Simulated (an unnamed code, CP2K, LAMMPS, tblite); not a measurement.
**K+ BF4- in ethyl methyl carbonate at 400 K (186 atoms) in other programs, against a plane-wave reference**

Aim: run K+ BF4- in ethyl methyl carbonate at 400 K (186 atoms) in several programs and set results side by side. A plane-wave run serves as the reference.

Main program and level: unnamed code; Kohn-Sham DFT, PBE, PAW, plane waves.

### Step 1. Starting point

The cell holds 186 atoms: 48 C, 36 O, 96 H, 1 B, 4 F and 1 K. Cell: a = 12.919 Å, b = 12.919 Å, c = 12.919 Å, α = 90.0°, β = 90.0°, γ = 90.0°. 12 ethyl methyl carbonate, 1 K+, 1 BF4- placed at random, at 1.06 g/cm³; overlaps pushed apart, then 10 ps at 550 K with stiff harmonic cages for PF6 and BF4 with UFF radii; Joung-Cheatham ions (J. Phys. Chem. B 112, 9020 (2008)); MMFF94 bonds, angles, torsions, charges and radii (Halgren, J. Comput. Chem. 17, 490 (1996)) in harmonic and 12-6 forms; charges of ions scaled by 0.8. Snapshot after 30 ps at 400 K and fixed volume.

### Step 2. The reference run

The PAW files are the set soft_2.

input.yaml

```yaml
crystal:
  lattice:
    - [12.9192, 0.0, 0.0]
    - [0.0, 12.9192, 0.0]
    - [0.0, 0.0, 12.9192]
  atoms:
    - { symbol: C, position: [0.32065, 0.3652, 0.91315] }
    - { symbol: C, position: [0.34013, 0.46786, 0.97196] }
    - { symbol: O, position: [0.23335, 0.50523, 0.9808] }
    - { symbol: C, position: [0.1964, 0.5633, 0.89824] }
    [... 176 atom lines left out ...]
    - { symbol: B, position: [0.40207, 0.89466, 0.65319] }
    - { symbol: F, position: [0.3852, 0.98279, 0.7151] }
    - { symbol: F, position: [0.33405, 0.92414, 0.5733] }
    - { symbol: F, position: [0.3602, 0.8132, 0.71507] }
    - { symbol: F, position: [0.50786, 0.87545, 0.62637] }
    - { symbol: K, position: [0.35349, 0.12038, 0.53779] }
kpoints:
  mp_grid: { grid: [1, 1, 1] }
hamiltonian:
  xc: pbe
scf:
  occupations: { method: fermi_dirac, width: 0.05 }
output:
  forces: true
  eigenvalues: true
  populations: true
  stress: true
```

Run with:

```sh
$ dft run input.yaml --threads 4 --pin off --max-ram 8192MiB --backend cpu --events-out ev --progress --plain --runs-dir out
```

Log:

```text
[...]
Pseudopotentials: kind: paw
Pseudopotential: C, paw, valence charge 4, recommended cutoff 420 eV (normal), C.paw
Pseudopotential: O, paw, valence charge 6, recommended cutoff 420 eV (normal), O.paw
Pseudopotential: H, paw, valence charge 1, recommended cutoff 420 eV (normal), H.paw
Pseudopotential: B, paw, valence charge 3, recommended cutoff 420 eV (normal), B.paw
Pseudopotential: F, paw, valence charge 7, recommended cutoff 420 eV (normal), F.paw
Pseudopotential: K, paw, valence charge 9, recommended cutoff 420 eV (normal), K.paw
[... 5 lines on functional and potentials left out ...]
Crystal: 186 atoms, lattice volume = 2156.288 Å³
Basis set: ecut = 420 eV, 42211 PW (Γ), exchange–correlation on 180×180×180 points (8 copies of the dense FFT grid, shifted against one another)
Bands: 458, of which v1, the nominal top of the filled ones, is band 272 counted from 1 (271 counted from 0)
Symmetry: 1 space group operations
Space group: P1 (ITA 1), of the structure as read, at distance tolerance 1.3e-4 Å
k-points: 1
[... 13 lines on functional and potentials left out ...]
Initial density: superposition of atomic densities (neutral atoms: chi_scale 0, normalization atom), corrected by the library's trained network
Initial wavefunctions: pseudopotential atomic-orbital guess
[...]
SCF iter   1: F=—  HF=-38918.193411 eV  |F-HF|=—  |Δ(HF+E_count)|=         —  Δρ=4.41e-3  dr2=5.19e-1  ethr=1.77e-3  ⟨swp⟩=6.0  Hψ=2101  notcnv=0  defer=64
preconditioner: auto → Resta (q_TF=auto, 2.169 Å⁻¹)  ε∞=2.3  [insulator: Δε(μ)=5.046 eV  Ē_g=15.974 eV  σ=0.050 eV  W_gap=1.00  n_scr=364 (ndim 8)  ℏωp=18.2 eV  f_vac=0.306  D(μ)=0.00/eV (n_scr^D=0)  ε∞_Penn≈2.3]
[...]
SCF iter  10: F=—  HF=-38918.090743 eV  |F-HF|=—  |Δ(HF+E_count)|=   2.32e-7  Δρ=2.08e-6  dr2=1.03e-7  ethr=1.04e-10  ⟨swp⟩=2.0  Hψ=548  notcnv=0  defer=180
SCF iter  11: F=-38918.090743 eV  HF=-38918.090743 eV  |F-HF|=2.50e-8  |Δ(HF+E_count)|=   4.09e-8  Δρ=1.17e-6  dr2=2.97e-8  ethr=1.84e-11  ⟨swp⟩=16.0  Hψ=3169  notcnv=0
SCF 1 converged in 11 iterations: F = -38918.090743 eV  dr2 = 2.97e-8
[...]
SCF converged after 11 iterations
Free energy (F): -38918.090743 eV
Harris-Foulkes:  -38918.090743 eV  (|F-HF|=2.50e-8)
Internal energy: -38918.090743 eV  (E = F + TS)
E sigma→0 (E₀):  -38918.090743 eV
Fermi energy:    0.686208 eV
--- Per-component energies (eV) ---
[...]
Σ components = -38918.090743   (vs F -38918.090743, Δ=0.00e0)
--- Forces (eV/Å), atoms counted from 1 ---
  atom   1  C      3.19911339     0.30608341    -2.38054820
  atom   2  C     -1.17892213    -0.05376767    -2.96528943
  atom   3  O     -0.84342644     1.50052678     0.04359954
  atom   4  C      1.28105408    -0.25336136    -0.13862071
[...]
atom 186  K     -0.26318373    -0.00682600    -0.06569839
  max |Σ_I F_I| component: 6.07e-5 eV/Å
--- Stress (GPa, compression-positive) ---
        0.668850       0.028154      -0.172741
        0.028154       0.871418       0.806761
       -0.172742       0.806761       0.490648
  P = ⅓ Tr σ = 0.6770 GPa (6.770 kbar)
--- Band table (eV) ---
  k-point 0: bands = ["-29.0002", "-24.6572", "-24.3295", "-24.3163", [... 442 levels ...], "10.3961", "10.4039", "10.4498", "10.4769", "10.5010", "10.5238", "10.5408", "10.5876", "10.5955", "10.6527", "10.6641", "10.7060"]
--- Löwdin populations: 186 sites ---
  site symbol       q [e]
     0      C      4.4303
     1      C      4.0541
     2      O      6.3022
[...]
185      K      8.1298
  spilling = 0.012904 (of n_electrons = 544.000000)
```

Wall time 44 s (4 threads of Arm Neoverse V1, shared host); peak memory 3 GiB.

Numbers from this run:

* free energy: -38918.0907 eV
* free energy per atom: -209.2370 eV/atom
* SCF cycles: 11
* pressure: 0.677 GPa
* r.m.s. force component: 0.9912 eV/Å
* longest force: 4.234 eV/Å
* Fermi energy: 0.6862 eV
* gap (highest filled to lowest empty level): 5.003 eV
* spilling of the projection: 0.0129

Neighbours are counted within 1.34 Å (H-C), 1.85 Å (C-C), 1.73 Å (C-O), 3.15 Å (O-K), 1.72 Å (F-B), 3.04 Å (F-K).

Length of the force by element and coordination:

```tsv
element	coordination	atoms	mean length of the force (eV/Å)	spread	least	most
B	all	1	1.72	0	1.72	1.72
C	all	48	2.14	0.801	0.619	4.00
C	3	12	1.90	0.578	0.619	2.92
C	4	36	2.22	0.847	0.665	4.00
F	all	4	1.76	0.583	1.09	2.39
F	1	2	1.18	0.0941	1.09	1.28
F	2	2	2.34	0.0528	2.29	2.39
H	all	96	1.11	0.594	0.223	3.44
K	all	1	0.271	0	0.271	0.271
O	all	36	1.70	0.816	0.565	4.23
O	1	9	1.51	0.762	0.722	3.24
O	2	27	1.77	0.823	0.565	4.23
```

Löwdin charges by element and coordination (they lack the spilled electrons, 0.038 e an atom on average):

```tsv
element	coordination	atoms	mean charge (e)	spread	least	most
B	all	1	0.883	0	0.883	0.883
C	all	48	-0.0095	0.435	-0.497	0.703
C	3	12	0.698	0.0039	0.688	0.703
C	4	36	-0.245	0.172	-0.497	-0.0344
F	all	4	-0.391	0.008	-0.401	-0.38
F	1	2	-0.384	0.0039	-0.388	-0.38
F	2	2	-0.399	0.0019	-0.401	-0.397
H	all	96	0.198	0.0175	0.160	0.239
K	all	1	0.870	0	0.870	0.870
O	all	36	-0.324	0.0864	-0.476	-0.233
O	1	9	-0.439	0.0092	-0.456	-0.426
O	2	27	-0.286	0.0637	-0.476	-0.233
```

The levels nearest the highest filled one (over half full), pooled over k-points and spins:

```tsv
level less the highest filled one (eV)	occupation
-0.190	2
-0.158	2
-0.149	2
-0.127	2
-0.0656	2
0	2
5.00	0
5.18	0
5.31	0
5.40	0
5.42	0
5.46	0
```

### Step 3. Local order

Density 1.06 g/cm³, 11.59 Å³ an atom.

g(r), total and by pair (bins of 0.2 Å):

```tsv
r (Å)	total	H-H	H-C	H-O	H-F	H-B	H-K
1.00	2.14	0.00	8.05	0.00	0.00	0.00	0.00
1.20	2.21	0.00	6.85	0.00	0.00	0.00	0.00
1.40	1.40	0.00	0.00	0.00	0.00	0.00	0.00
1.60	0.41	0.82	0.00	0.00	0.00	0.00	0.00
1.80	1.05	3.96	0.00	0.00	0.00	0.00	0.00
2.00	0.80	0.34	0.85	2.38	0.00	0.00	0.00
2.20	1.17	0.77	1.52	1.22	0.43	0.00	0.00
2.40	1.02	1.12	0.37	0.94	1.54	0.00	0.00
2.60	0.91	0.96	0.64	1.50	1.00	0.00	1.29
2.80	0.69	0.71	0.64	1.05	1.73	0.00	0.00
3.00	0.61	0.91	0.50	0.52	0.49	1.99	0.97
3.20	0.72	0.75	1.05	0.68	0.23	0.86	0.00
3.40	0.90	0.62	1.06	1.05	1.16	1.57	1.59
3.60	0.92	0.88	0.95	0.87	1.02	0.66	1.32
3.80	0.98	0.85	0.87	1.45	1.36	1.86	0.61
4.00	1.01	1.02	0.89	1.25	0.69	3.33	1.11
4.20	0.96	0.83	0.92	1.25	1.01	1.05	1.53
4.40	1.10	1.05	0.98	1.14	1.51	0.00	0.90
4.60	1.06	1.16	1.15	0.96	0.84	0.43	0.82
4.80	1.09	0.92	1.29	1.06	1.16	1.54	0.76
5.00	1.10	1.22	1.14	1.03	1.06	1.08	1.41
5.20	1.10	0.98	1.28	0.98	0.74	1.32	1.32
5.40	1.14	1.10	1.24	1.13	0.91	0.62	1.52
5.60	1.07	1.11	1.05	1.04	0.50	0.00	1.11
5.80	0.96	0.99	0.97	0.96	0.86	0.26	1.85
6.00	1.06	1.05	1.16	0.94	1.18	0.75	0.73
6.20	1.00	1.21	0.92	0.97	0.76	0.46	0.46
6.40	0.98	0.97	0.90	1.03	0.98	1.53	1.51
```

Bonds by pair of elements; cutoffs follow the first minimum of g(r), held within bounds set by covalent radii, and pairs that aren't listed don't count as bonded:

```tsv
pair A-B	cutoff (Å)	bonds	mean length (Å)	spread (Å)	shortest (Å)	B about A	A about B
H-C	1.34	96	1.10	0.033	1.02	1	2
C-C	1.85	12	1.52	0.039	1.42	0.5	0.5
C-O	1.73	60	1.36	0.075	1.22	1.25	1.67
O-K	3.15	3	2.54	0.074	2.45	0.083	3
F-B	1.72	4	1.42	0.011	1.41	1	4
F-K	3.04	2	2.76	0.17	2.59	0.5	2
```

How many atoms have how many bonded neighbours:

```tsv
element	mean	1	2	3	4	5
B	4	0	0	0	1	0
C	3.75	0	0	12	36	0
F	1.5	2	2	0	0	0
H	1	96	0	0	0	0
K	5	0	0	0	0	1
O	1.75	9	27	0	0	0
```

### Step 4. The other programs

The programs:
- CP2K 2026.2: Gaussian basis with GTH pseudopotentials and a plane-wave density; labels give functional, basis (MOLOPT sets; SR short-range, UZH the newer set with its own potentials), grid cutoff/relative cutoff and solver (OT: orbital transformation; TRS4, TC2, SIGN: linear-scaling purification with its sparsity filter), or its built-in tight binding.
- tblite 0.8.0: extended tight binding, driven from Python.

All use the same cell and atoms; the electronic-structure runs use the same k-mesh, and an electronic temperature of 580 K (0.05 eV) where levels are smeared.

Differences are against the plane-wave reference, forces as r.m.s. over components; share is that over the reference's r.m.s. force, slope the least-squares factor from reference forces to these. Total energies of different programs have different zeros and aren't compared.

```tsv
run	Δ force, r.m.s. (meV/Å)	share (%)	slope	Δ pressure (GPa)	Δ gap (eV)	cores	CPU time	memory (GiB)
reference	-	-	-	-	-	4	2.8 min	3.0
CP2K GFN1-xTB, diagonalisation	344	34.7	0.983	-2.75	-	2	-	-
CP2K PBE, DZVP-MOLOPT-SR, 210/50 Ry, diagonalisation (coarse)	164	16.6	1.029	0.675	0.0067	2	-	-
CP2K PBE, DZVP-MOLOPT-SR, 600/50 Ry, diagonalisation	124	12.5	1.026	0.644	0.0049	2	-	-
CP2K PBE, SZV-MOLOPT-SR, 600/50 Ry, diagonalisation (coarse)	1854	187	1.016	10.8	-0.848	2	-	-
CP2K RPBE, PBE potentials, DZVP-MOLOPT-SR, 600/50 Ry, diagonalisation	171	17.3	1.034	1.38	0.0032	2	-	-
tblite GFN1-xTB	344	34.7	0.981	-2.73	-	1	-	-
```

Rows marked coarse were listed beforehand as settings not expected to be converged; some can still land near the reference.

CPU time is summed over cores on a shared host, where runs went side by side, so it is rough.

Mean charges by element (e), by run and scheme:

```tsv
run	scheme	C	O	H	B	F	K
reference	Löwdin	-0.01	-0.32	+0.20	+0.88	-0.39	+0.87
CP2K GFN1-xTB, diagonalisation	Mulliken	+0.25	-0.45	+0.05	+0.77	-0.40	+0.43
CP2K PBE, DZVP-MOLOPT-SR, 600/50 Ry, diagonalisation	Mulliken	-0.03	-0.18	+0.08	+0.40	-0.31	+0.64
CP2K PBE, DZVP-MOLOPT-SR, 600/50 Ry, diagonalisation	Hirshfeld	+0.02	-0.13	+0.04	+0.24	-0.19	+0.37
CP2K RPBE, PBE potentials, DZVP-MOLOPT-SR, 600/50 Ry, diagonalisation	Mulliken	-0.01	-0.18	+0.07	+0.42	-0.32	+0.68
CP2K RPBE, PBE potentials, DZVP-MOLOPT-SR, 600/50 Ry, diagonalisation	Hirshfeld	+0.02	-0.13	+0.04	+0.25	-0.19	+0.38
tblite GFN1-xTB	Mulliken	+0.25	-0.45	+0.05	+0.77	-0.39	+0.29
```

The reference's Löwdin charges lack the electrons that the projection spills, 0.038 e an atom on average.

Within one program, basis, potentials and functional, energies share a zero. Each run against its twin at the usual cutoff or grid and solver:

```tsv
run	twin	Δ energy (meV/atom)	Δ force, r.m.s. (meV/Å)
CP2K PBE, DZVP-MOLOPT-SR, 210/50 Ry, diagonalisation	DZVP-MOLOPT-SR, 600/50 Ry, diagonalisation	-3.39	126
```

### Step 5. What came out

| Quantity | Value |
| --- | --- |
| reference r.m.s. force component | 0.991 eV/Å |
| nearest in forces | CP2K PBE, DZVP-MOLOPT-SR, 600/50 Ry, diagonalisation, 13 % |
| farthest in forces | CP2K PBE, SZV-MOLOPT-SR, 600/50 Ry, diagonalisation (coarse), 187 % |

The PBE run in local orbitals, coarse settings apart, differs by 13 % (CP2K PBE, DZVP-MOLOPT-SR, 600/50 Ry, diagonalisation); basis, grid and potentials can all enter. Tight binding differs by 35 % in each run; it is another model, with fitted parameters of its own, and the xTB methods hold dispersion. Rows with another functional or a dispersion term differ by 17 % (CP2K RPBE, PBE potentials, DZVP-MOLOPT-SR, 600/50 Ry, diagonalisation), which mixes the change of model with differences of basis and potentials, some of them made for another functional. Runs with settings chosen to be coarse differ by 17 % (CP2K PBE, DZVP-MOLOPT-SR, 210/50 Ry, diagonalisation) to 187 % (CP2K PBE, SZV-MOLOPT-SR, 600/50 Ry, diagonalisation), their programs' other errors included. CP2K GFN1-xTB, diagonalisation is at 35 %; its pressure misses by -2.7 GPa. At the same functional, gaps differ from the reference's 5.00 eV by between -0.85 and +0.01 eV. In pressure, CP2K PBE, SZV-MOLOPT-SR, 600/50 Ry, diagonalisation misses by +10.8 GPa, at the same functional. Charges hang on model, scheme and program or settings: among these rows the mean for B runs from +0.24 to +0.88 e. In the reference: filled and empty levels are parted by 5.00 eV (at Γ alone); a semilocal functional tends to put such gaps too low. In a disordered cell it changes from sample to sample and from frame to frame. In the reference: mean Löwdin charges: B +0.88, C -0.01, F -0.39, H +0.20, K +0.87, O -0.32 e (they miss 1.3 % of the electrons, so they add up to more than the cell's charge). Periodic xTB results under one method name differ between programs and library versions. The network of contacts between molecules at the start is that of the classical potential that made the cell, and needn't be the one that DFT or experiment would give. The reference's PBE has no dispersion term, which matters for the binding between molecules or layers. The density was typed from a rule of thumb and may lie off the real one at this temperature. The electronic-structure runs sample only Γ, in a cell whose shortest periodic width is 13 Å.

[Also dropped from logs without a mark: logging warnings of Python, and SIESTA's first energy breakdown and zero terms.]

[Logs are printed without paths, hosts, clocks, repeated set-up lines and the standing remarks that a program may print on its own settings, such as how far it seeks lower states.]

[Hosts, paths, dates, database ids (printed as entryN), source tags and the programs' standing remarks are cut or masked in the printed files.]

[The MMFF94 radii named for the starting cell were scaled by 0.96; in molecules described by MMFF94, hydrogen bound to N, O or S took a small fixed 12-6 site in their place.]
